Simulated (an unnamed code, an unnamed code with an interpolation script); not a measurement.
**G0W0 band structure of KSnSb (P6_3mc)**

Wanted: quasiparticle gap and band widths of KSnSb (P6_3mc) over the whole zone.

Main program and level: unnamed code; LDA, Wannier functions and G0W0, plane waves, PAW.

## (1) Starting point

It takes space group P6_3mc (No. 186, hexagonal). The conventional cell has a = 4.350 Å, b = 4.350 Å, c = 13.141 Å, α = 90.00°, β = 90.00°, γ = 120.00°. Nearest to K lie 3 Sb at 3.55 Å and 3 Sn at 3.65 Å. Sn has 3 Sb at 2.88 Å and 3 K at 3.65 Å nearest. Sb has 3 Sn at 2.88 Å and 3 K at 3.55 Å nearest. Farther neighbours are not listed.

The cell and positions come from the Crystallography Open Database and are kept as given unless a step says otherwise. Spin-orbit coupling is left out unless a step names it.

## (2) LDA bands

The cheap functional maps the bands first; the places of the edges decide which points the dearer methods must see.

This step: DFT, LDA, plane waves, PAW; PAW set soft_1.

input.yaml reads:

```yaml
crystal:
  lattice:
    - [4.35, 0.0, 0.0]
    - [-2.175, 3.7672105065, 0.0]
    - [0.0, 0.0, 13.141]
  atoms:
    - { symbol: K, position: [0.3333333333, 0.6666666667, 0.7018] }
    - { symbol: K, position: [0.6666666667, 0.3333333333, 0.2018] }
    - { symbol: Sn, position: [0.0, 0.0, 0.0] }
    - { symbol: Sn, position: [0.0, 0.0, 0.5] }
    - { symbol: Sb, position: [0.3333333333, 0.6666666667, 0.3923] }
    - { symbol: Sb, position: [0.6666666667, 0.3333333333, 0.8923] }
kpoints:
  mp_grid: { grid: [6, 6, 2] }
  band_path:
    path:
      - [[0.0, 0.0, 0.0], [0.5, 0.0, 0.0], [0.33333333, 0.33333333, 0.0], [0.0, 0.0, 0.0], [0.0, 0.0, 0.5], [0.5, 0.0, 0.5], [0.33333333, 0.33333333, 0.5], [0.0, 0.0, 0.5]]
      - [[0.5, 0.0, 0.5], [0.5, 0.0, 0.0]]
      - [[0.33333333, 0.33333333, 0.5], [0.33333333, 0.33333333, 0.0]]
    npoints: 10
hamiltonian:
  xc: lda
  pseudopotentials: { kind: paw, paw: { folder: soft_1 }, xc_functional: pbe }
scf:
  occupations: { method: fermi_dirac, width: 0.02 }
  n_extra_bands: 114
output:
  eigenvalues: true
  forces: true
  stress: true
  fatbands: true
  write_density: true
  write_potential: true
  elf: true
  volumetric_format: npy
```

Launch:

```
dft run input.yaml --threads 2 --pin off --max-ram 92160MiB --backend cuda --events-out ev --progress --plain --runs-dir out --devices 1 --max-vram 13GiB
```

Numbers of over 12 decimals in the logs are rounded to 6 here.

Output:

```text
scf.n_extra_bands = 114 over 38 filled bands (N_el = 76.0): the run solves 152 bands
GPUs: using 1 of 1 available (devices: 1).
Engine: dft, x86_64-unknown-linux-gnu
Pseudopotentials: kind: paw
Pseudopotential: K, paw, valence charge 9, recommended cutoff 420 eV (normal), soft_1/K.paw
Pseudopotential: Sn, paw, valence charge 14, recommended cutoff 420 eV (normal), soft_1/Sn.paw
Pseudopotential: Sb, paw, valence charge 15, recommended cutoff 420 eV (normal), soft_1/Sb.paw
Functional definition: SPW92
  exchange = slater_x
  correlation = pw_c
device memory: the entry about to start is reckoned to put 4.6 GiB on a device that reports 45.9 GiB free (of which the cap on the GPU budget leaves the run 13.0 GiB)
GPU FFT provider: cuFFT
GPU libraries: cuBLAS 13.8.2, cuFFT 12.4.0, cuSOLVER 12.3.4
Crystal: 6 atoms, lattice volume = 215.346 Å³
Basis set: ecut = 420 eV, 4225 PW (Γ)
Bands: 152, of which v1, the nominal top of the filled ones, is band 38 counted from 1 (37 counted from 0)
Symmetry: 12 space group operations
Space group: P63mc (ITA 186), of the structure as read, at distance tolerance 6.0e-5 Å
k-points: 14 of 72
Non-local potential: K, projectors of the file, l = 0: 3, l = 1: 2, l = 2: 2
Non-local potential: Sn, projectors of the file, l = 0: 2, l = 1: 2, l = 2: 2, l = 3: 1
Non-local potential: Sb, projectors of the file, l = 0: 2, l = 1: 2, l = 2: 2, l = 3: 1
PAW form: soft (Blöchl's): semilocal exchange-correlation on the pseudo side does not see the compensation charge
PAW frozen core: K, regenerated for the run's functional, and the local potential with it (the file was generated under x = pbe(κ = 0.804, μ = 0.219515), c = pbe(β = 0.066725))
PAW frozen core: Sn, regenerated for the run's functional, and the local potential with it (the file was generated under x = pbe(κ = 0.804, μ = 0.219515), c = pbe(β = 0.066725))
PAW frozen core: Sb, regenerated for the run's functional, and the local potential with it (the file was generated under x = pbe(κ = 0.804, μ = 0.219515), c = pbe(β = 0.066725))
PAW one-centre angular grid: K, 110 points (default); XC on 64 Gauss nodes
PAW one-centre angular grid: Sn, 590 points (default); XC on 64 Gauss nodes
PAW one-centre angular grid: Sb, 590 points (default); XC on 64 Gauss nodes
Initial density: superposition of atomic densities (chi_scale 0.1, normalization cell, long waves kept (reshape's long-wave potential 0.04 eV rms))
Initial wavefunctions: pseudopotential atomic-orbital guess
GPU buffer pool allocated for 81000 grid points (all kernels)
GPU transforms: local potential and band sums: pruned to the plane-wave sphere, on 30×30×90
Functional: x = slater, c = lda
SCF iter   1: F=—  HF=-27427.339320 eV  |F-HF|=—  |Δ(HF+E_count)|=         —  Δρ=2.98e-2  dr2=5.08e0  ethr=3.10e-3  ⟨swp⟩=5.4  Hψ=10149  notcnv=0  defer=974
preconditioner: auto → Resta (q_TF=auto, 2.294 Å⁻¹)  ε∞=1.3  [insulator: Δε(μ)=0.104 eV  Ē_g=21.500 eV  σ=0.020 eV  W_gap=0.86  n_scr=50 (ndim 8)  ℏωp=11.3 eV  f_vac=0.000  D(μ)=0.31/eV (n_scr^D=2)  ε∞_Penn≈1.3]
SCF iter   2: F=—  HF=-27425.579208 eV  |F-HF|=—  |Δ(HF+E_count)|=    1.76e0  Δρ=9.50e-3  dr2=2.22e-1  ethr=3.10e-3  ⟨swp⟩=3.0  Hψ=2964  notcnv=0  defer=1488
SCF iter   3: F=—  HF=-27425.524649 eV  |F-HF|=—  |Δ(HF+E_count)|=   5.46e-2  Δρ=3.99e-3  dr2=3.03e-2  ethr=2.91e-4  ⟨swp⟩=2.0  Hψ=1327  notcnv=0  defer=1488
SCF iter   4: F=—  HF=-27425.522687 eV  |F-HF|=—  |Δ(HF+E_count)|=   1.96e-3  Δρ=9.89e-4  dr2=4.16e-3  ethr=3.98e-5  ⟨swp⟩=3.0  Hψ=1196  notcnv=0  defer=1488
SCF iter   5: F=—  HF=-27425.522290 eV  |F-HF|=—  |Δ(HF+E_count)|=   3.97e-4  Δρ=2.60e-4  dr2=3.75e-4  ethr=5.48e-6  ⟨swp⟩=2.0  Hψ=969  notcnv=0  defer=1488
SCF iter   6: F=—  HF=-27425.521772 eV  |F-HF|=—  |Δ(HF+E_count)|=   5.19e-4  Δρ=6.97e-5  dr2=1.27e-5  ethr=4.94e-7  ⟨swp⟩=2.0  Hψ=864  notcnv=0  defer=1488
SCF iter   7: F=—  HF=-27425.521994 eV  |F-HF|=—  |Δ(HF+E_count)|=   2.23e-4  Δρ=1.31e-5  dr2=3.94e-7  ethr=1.67e-8  ⟨swp⟩=2.1  Hψ=2157  notcnv=0  defer=1488
SCF iter   8: F=-27425.521994 eV  HF=-27425.521994 eV  |F-HF|=1.94e-9  |Δ(HF+E_count)|=   1.02e-7  Δρ=3.15e-6  dr2=1.75e-8  ethr=1.32e-10  ⟨swp⟩=23.7  Hψ=22791  notcnv=0
SCF 1 converged in 8 iterations: F = -27425.521994 eV  dr2 = 1.75e-8
[...]
device memory: the entry about to start is reckoned to put 4.2 GiB on a device that reports 39.9 GiB free (of which the cap on the GPU budget leaves the run 13.0 GiB)
NSCF: frozen V_eff on 93 k-points
SCF converged after 8 iterations
Free energy (F): -27425.521994 eV
Harris-Foulkes:  -27425.521994 eV  (|F-HF|=1.94e-9)
Internal energy: -27425.521992 eV  (E = F + TS)
E sigma→0 (E₀):  -27425.521993 eV
Entropy (-TS):   -0.000002 eV (-0.000 meV/atom)
Fermi energy:    6.583182 eV
--- Per-component energies (eV) ---
  E_band       = -889.330676
  E_kinetic    = 1175.652834
  E_local      = -7970.682085  (includes V_loc(G=0)·N_el)
  E_nonlocal   = 1119.750170
  E_hartree    = 3447.411525
  E_xc         = -712.356872
  E_vxc        = -671.324251  (∫ρ·V_xc dr)
  E_paw        = -18729.741449  (= ΣΔE_a)
  E_vpaw       = -1437.555842  (= ΣTr[D̂ρ^β])
  E_aug_tail   = 0.000792  (compensation charges beyond the density's cutoff)
  E_ewald      = -5758.039312
  E_core_change = 2.482404  (= ΣΔE_core)
  E_smearing   = -0.000002  (= −TS)
  E_closure    = -0.000000  (closes the sum)
  Σ components = -27425.521994   (vs F -27425.521994, Δ=0.00e0)
--- Forces (eV/Å), atoms counted from 1 ---
  atom   1  K      0.00000000    -0.00000000     0.02349824
  atom   2  K      0.00000000     0.00000000     0.02349824
  atom   3  Sn     0.00000000    -0.00000000     0.01671850
  atom   4  Sn     0.00000000     0.00000000     0.01671850
  atom   5  Sb     0.00000000    -0.00000000    -0.04022581
  atom   6  Sb     0.00000000     0.00000000    -0.04022581
  max |Σ_I F_I| component: 1.81e-5 eV/Å
--- Stress (GPa, compression-positive) ---
       -0.844422      -0.000000       0.000000
        0.000000      -0.844422      -0.000000
        0.000000      -0.000000      -1.437210
  P = ⅓ Tr σ = -1.0420 GPa (-10.420 kbar)
--- Band table (eV; the first three rows and the last of 14) ---
  k-point 0: bands = [... 34 lower, 5.8699, 5.9420, 5.9420, 6.4081, 6.7656, 7.3873, 8.7645, 8.7645, ... 110 higher]
  k-point 1: bands = [... 34 lower, 5.9050, 5.9050, 5.9050, 5.9050, 7.2636, 7.2636, 8.8944, 8.8944, ... 110 higher]
  k-point 2: bands = [... 34 lower, 5.0721, 5.4228, 5.4707, 6.2955, 7.5133, 7.9100, 8.5871, 9.0833, ... 110 higher]
  k-point 13: bands = [... 34 lower, 4.3048, 4.3048, 4.7468, 4.7468, 7.5220, 7.5220, 9.0037, 9.0037, ... 110 higher]
```

It took 29 s on 1 × NVIDIA H100 80GB HBM3 (shared by 6 runs) with 2 threads of AMD EPYC 7R13 (Zen 3), shared host; peak memory 1.2 GiB; 42 s of CPU time.

This step gave:

* pressure: -1.042 GPa
* filled bands: 38
* gap: 0.2693 eV
* valence top at: k = (0.033, 0.033, 0.000)
* conduction bottom at: Γ
* least direct gap: 0.3576 eV

The gap is indirect, with the least direct gap 0.09 eV higher.

Electronic bands along the path, in eV, zero at the top of the highest nominally filled band:

```
    point  band 35  band 36  band 37  band 38  band 39  band 40  band 41  band 42
        Γ    -0.63    -0.55    -0.55    -0.09     0.27     0.89     2.27     2.27
  halfway    -1.42    -1.38    -1.22    -0.55     0.58     1.23     2.19     2.69
        M    -1.96    -1.91    -1.60    -1.60     0.70     0.96     1.39     2.03
  halfway    -2.43    -2.32    -1.61    -1.57     1.34     1.37     1.99     2.16
        K    -2.20    -2.20    -1.80    -1.69     1.11     1.11     2.12     2.64
  halfway    -2.14    -2.13    -1.12    -0.61     1.26     1.82     2.19     2.37
        Γ    -0.63    -0.55    -0.55    -0.09     0.27     0.89     2.27     2.27
  halfway    -0.62    -0.57    -0.57    -0.54     0.56     0.86     2.31     2.31
        A    -0.59    -0.59    -0.59    -0.59     0.77     0.77     2.40     2.40
  halfway    -1.40    -1.40    -0.84    -0.84     0.83     0.83     2.36     2.36
        L    -1.93    -1.93    -1.61    -1.61     0.88     0.88     1.69     1.69
  halfway    -2.37    -2.37    -1.60    -1.60     1.38     1.38     2.12     2.12
        H    -2.19    -2.19    -1.75    -1.75     1.03     1.03     2.51     2.51
  halfway    -2.13    -2.13    -0.82    -0.82     1.43     1.43     2.29     2.29
        A    -0.59    -0.59    -0.59    -0.59     0.77     0.77     2.40     2.40
jump to L    -1.93    -1.93    -1.61    -1.61     0.88     0.88     1.69     1.69
  halfway    -1.95    -1.92    -1.60    -1.60     0.76     0.95     1.48     1.93
        M    -1.96    -1.91    -1.60    -1.60     0.70     0.96     1.39     2.03
jump to H    -2.19    -2.19    -1.75    -1.75     1.03     1.03     2.51     2.51
  halfway    -2.19    -2.19    -1.79    -1.71     1.07     1.07     2.23     2.79
        K    -2.20    -2.20    -1.80    -1.69     1.11     1.11     2.12     2.64
```

Valence density in the ac plane at fractional y = 0.333, with atoms of K and Sb within 0.2 Å of it. It is the smooth field of the valence electrons, not physical close to the nuclei.

Ten steps, logarithmic in the rise over the least value, from '0' (0 e/Å³) to '9' (13 e/Å³), each cell a mean:
```
11111122333221
11111235787532
11001236899742
10000124677532
00000112232211
00000000111100
00110000000000
00110000000000
00000000000000
00000000000000
11111000000000
12221100000001
12222100000001
22222110000001
12222100000001
11111100000000
00100000011000
00000013454310
00000125777631
00000125677631
00000012444310
00000000010000
11111000000000
11111111111111
```
Columns run along a (4.4 Å), rows up along c (13.1 Å). Atoms in or near the plane, at fractional coordinates: K at (0.67, 0.20), Sb at (0.67, 0.89).

Electrostatic potential energy in the ac plane at fractional y = 0.333, with atoms of K and Sb within 0.2 Å of it. With pseudopotentials it is smooth inside the atoms' cores, unlike the true potential.

Ten even steps from '0' (-33 eV) to '9' (10 eV), each cell a mean:
```
98889997656789
99999862000158
99999850000037
99999973101268
99999998777899
99999999999999
99889999999999
99889999999999
99999999999999
99999999999999
99999999999999
98889999999999
98889999999999
98889999999999
98889999999999
99999999999999
99999999989999
99999987545689
99999872000168
99999873000168
99999987545789
99999999999999
99999999999999
98889999999999
```
Columns run along a (4.4 Å; values clipped at the 3rd and 97th percentile), rows up along c (13.1 Å). Atoms in or near the plane, at fractional coordinates: K at (0.67, 0.20), Sb at (0.67, 0.89).

## (3) Wannier functions (Sb:5p Sn:5p) on 12×12×4

Localised functions give a small Hamiltonian that interpolates between mesh points at no cost.

This step: maximally localised Wannier functions, LDA, plane waves, PAW; PAW set soft_1.

input.yaml, the sections that differ from step 2:

```yaml
kpoints:
  mp_grid: { grid: [6, 6, 2] }
scf:
  occupations: { method: fixed }
  n_extra_bands: 114
output:
  wannier:
    kmesh: [12, 12, 4]
    projections: [{ species: Sb, l: p, shell: 5 }, { species: Sn, l: p, shell: 5 }]
    minimise: true
    write_hr: true
    seedname: w
    conv_tol: 1.0e-06
    max_iter: 20000
    stability_check: false
    disentanglement:
      window: [2.74, 11.77]
      frozen_window: [2.74, 8.77]
      conv_tol: 1.0e-08
# crystal, hamiltonian: as in step 2
```

Output:

```text
[...]
GPUs: using 1 of 1 available (devices: 1).
[...]
GPU FFT provider: cuFFT
GPU libraries: cuBLAS 13.8.2, cuFFT 12.4.0, cuSOLVER 12.3.4
Crystal: 6 atoms, lattice volume = 215.346 Å³
Basis set: ecut = 420 eV, 4225 PW (Γ)
Bands: 152, of which v1, the nominal top of the filled ones, is band 38 counted from 1 (37 counted from 0)
Symmetry: 12 space group operations
[...]
k-points: 14 of 72
[...]
GPU buffer pool allocated for 81000 grid points (all kernels)
[...]
SCF iter   1: F=—  HF=-27427.339465 eV  |F-HF|=—  |Δ(HF+E_count)|=         —  Δρ=2.98e-2  dr2=5.09e0  ethr=3.10e-3  ⟨swp⟩=4.4  Hψ=7469  notcnv=0  defer=1563
[...]
SCF iter   8: F=-27425.521994 eV  HF=-27425.521994 eV  |F-HF|=3.47e-8  |Δ(HF+E_count)|=   3.75e-7  Δρ=6.34e-6  dr2=9.12e-8  ethr=1.32e-10  ⟨swp⟩=17.3  Hψ=21469  notcnv=0
SCF 1 converged in 8 iterations: F = -27425.521994 eV  dr2 = 9.12e-8
[...]
NSCF: frozen V_eff on 14 k-points
the band table was solved once the SCF had ended and its energy, with any forces and stress, was formed, with the checks that follow a solve (7931 applications of the Hamiltonian). They found nothing against the state; the energy, forces and stress were not computed again (output.eigenvalues in the input reference)
[...]
the Wannier pass solved 60 of the 576 points of its mesh, and has the states at the others by symmetry: states obtained by the crystal's operations at points that were solved too leave a residual of 3.99e-13 eV (read by the count's bands and the next), within 4.76e-6 eV
SCF converged after 8 iterations
Free energy (F): -27425.521994 eV
[...]
Internal energy: -27425.521994 eV  (E = F + TS)
E sigma→0 (E₀):  -27425.521994 eV
Fermi energy:    6.407971 eV
[...]
--- Band table (eV; the first three rows and the last of 14) ---
  k-point 0: bands = [... 34 lower, 5.8698, 5.9418, 5.9418, 6.4080, 6.7655, 7.3871, 8.7644, 8.7644, ... 110 higher]
  k-point 1: bands = [... 34 lower, 5.9048, 5.9048, 5.9048, 5.9048, 7.2634, 7.2634, 8.8943, 8.8943, ... 110 higher]
  k-point 2: bands = [... 34 lower, 5.0721, 5.4226, 5.4705, 6.2955, 7.5132, 7.9099, 8.5871, 9.0832, ... 110 higher]
  k-point 13: bands = [... 34 lower, 4.3048, 4.3048, 4.7467, 4.7467, 7.5220, 7.5220, 9.0037, 9.0037, ... 110 higher]
Wannier search: line search 1 of at most 20000: gauge-dependent spread (as the search counts it) 5.6694782 Å², largest recent change 4.5e-1 Å² against conv_tol 1.0e-6 Å², 0 stops escaped
[...]
```

Run time: 67 s. Hardware: 1 × NVIDIA H100 80GB HBM3 (shared by 6 runs) with 2 threads; peak memory 2.6 GiB.

Numbers from this step:

```
gauge-invariant spread     : 69.54 Å²
diagonal spread            : 0.4230 Å²
off-diagonal spread        : 3.994 Å²
total spread               : 73.95 Å²
least projectability       : 0.2699
localisation steps         : 2280
disentanglement steps      : 83
r.m.s. interpolation error : 0.001262 eV
r.m.s. error near the gap  : 0.001452 eV
```

Near the gap the model misses directly solved bands by 1.5 meV r.m.s. and by 12 meV at most in the window tested. This tests the starting bands, not the corrections carried with them.

Wannier functions, by row:

```
function  x (Å)   y (Å)  z (Å)  spread (Å²)  nearest atom  distance (Å)
       1      0   2.506  4.894        5.916           Sb5         0.261
       2      0   2.522  5.144        5.877           Sb5         0.015
       3      0   2.507  5.144        5.889           Sb5         0.012
       4  2.175   1.261  11.46        5.916           Sb6         0.261
       5  2.175   1.245  11.71        5.877           Sb6         0.015
       6  2.175    1.26  11.71        5.889           Sb6         0.012
       7      0  -0.149  0.618        6.619           Sn3         0.635
       8      0  -0.053  0.218        6.324           Sn3         0.225
       9      0   0.204  0.272        6.352           Sn3          0.34
      10      0   0.149  7.188        6.619           Sn4         0.635
      11      0   0.053  6.789        6.324           Sn4         0.225
      12      0  -0.204  6.843        6.352           Sn4          0.34
```

Frozen up to 2.27 eV; above it the model need not follow the bands. The electronic bands at the labelled points (eV, zero at the valence-band top):

```
    point  band 35  band 36  band 37  band 38  band 39  band 40  band 41  band 42
        Γ    -0.63    -0.55    -0.55    -0.09     0.27     0.89     2.27     2.27
  halfway    -1.42    -1.38    -1.22    -0.55     0.58     1.23     2.19     2.75
        M    -1.96    -1.91    -1.60    -1.60     0.70     0.96     1.39     2.03
  halfway    -2.43    -2.32    -1.61    -1.57     1.34     1.37     1.99     2.16
        K    -2.20    -2.20    -1.80    -1.69     1.11     1.11     2.12     2.85
  halfway    -2.14    -2.13    -1.12    -0.61     1.26     1.82     2.19     2.41
        Γ    -0.63    -0.55    -0.55    -0.09     0.27     0.89     2.27     2.27
  halfway    -0.62    -0.57    -0.57    -0.54     0.56     0.86     2.31     2.31
        A    -0.59    -0.59    -0.59    -0.59     0.77     0.77     2.40     2.40
  halfway    -1.40    -1.40    -0.84    -0.84     0.83     0.83     2.46     2.46
        L    -1.93    -1.93    -1.61    -1.61     0.88     0.88     1.69     1.69
  halfway    -2.37    -2.37    -1.60    -1.60     1.38     1.38     2.12     2.12
        H    -2.19    -2.19    -1.75    -1.75     1.03     1.03     2.57     2.57
  halfway    -2.13    -2.13    -0.82    -0.82     1.43     1.43     2.30     2.30
        A    -0.59    -0.59    -0.59    -0.59     0.77     0.77     2.40     2.40
jump to L    -1.93    -1.93    -1.61    -1.61     0.88     0.88     1.69     1.69
  halfway    -1.95    -1.92    -1.61    -1.60     0.76     0.95     1.48     1.93
        M    -1.96    -1.91    -1.60    -1.60     0.70     0.96     1.39     2.03
jump to H    -2.19    -2.19    -1.75    -1.75     1.03     1.03     2.57     2.57
  halfway    -2.19    -2.19    -1.79    -1.71     1.07     1.07     2.23     2.92
        K    -2.20    -2.20    -1.80    -1.69     1.11     1.11     2.12     2.85
```

The same for Kohn-Sham, solved directly:

```
point  band 35  band 36  band 37  band 38  band 39  band 40  band 41  band 42
    Γ    -0.63    -0.55    -0.55    -0.09     0.27     0.89     2.27     2.27
    M    -1.96    -1.91    -1.60    -1.60     0.70     0.96     1.39     2.03
    K    -2.20    -2.20    -1.80    -1.69     1.11     1.11     2.12     2.64
    Γ    -0.63    -0.55    -0.55    -0.09     0.27     0.89     2.27     2.27
    A    -0.59    -0.59    -0.59    -0.59     0.77     0.77     2.40     2.40
    L    -1.93    -1.93    -1.61    -1.61     0.88     0.88     1.69     1.69
    H    -2.19    -2.19    -1.75    -1.75     1.03     1.03     2.51     2.51
    A    -0.59    -0.59    -0.59    -0.59     0.77     0.77     2.40     2.40
    L    -1.93    -1.93    -1.61    -1.61     0.88     0.88     1.69     1.69
    M    -1.96    -1.91    -1.60    -1.60     0.70     0.96     1.39     2.03
    H    -2.19    -2.19    -1.75    -1.75     1.03     1.03     2.51     2.51
    K    -2.20    -2.20    -1.80    -1.69     1.11     1.11     2.12     2.64
```

[end of part 1 of 3]

[Paths, hosts, dates, memory and timing lines, banners, echoed tables and standing remarks are left out of the program output.]

[Logs are printed without paths, hosts, clocks, repeated set-up lines and the standing remarks that a program may print on its own settings, such as how far it seeks lower states.]

[Runs of the session that timed out or met a known fault of the program may be left out.]

[Hosts, paths, dates, database ids (printed as entryN), source tags and the programs' standing remarks are cut or masked in the printed files.]
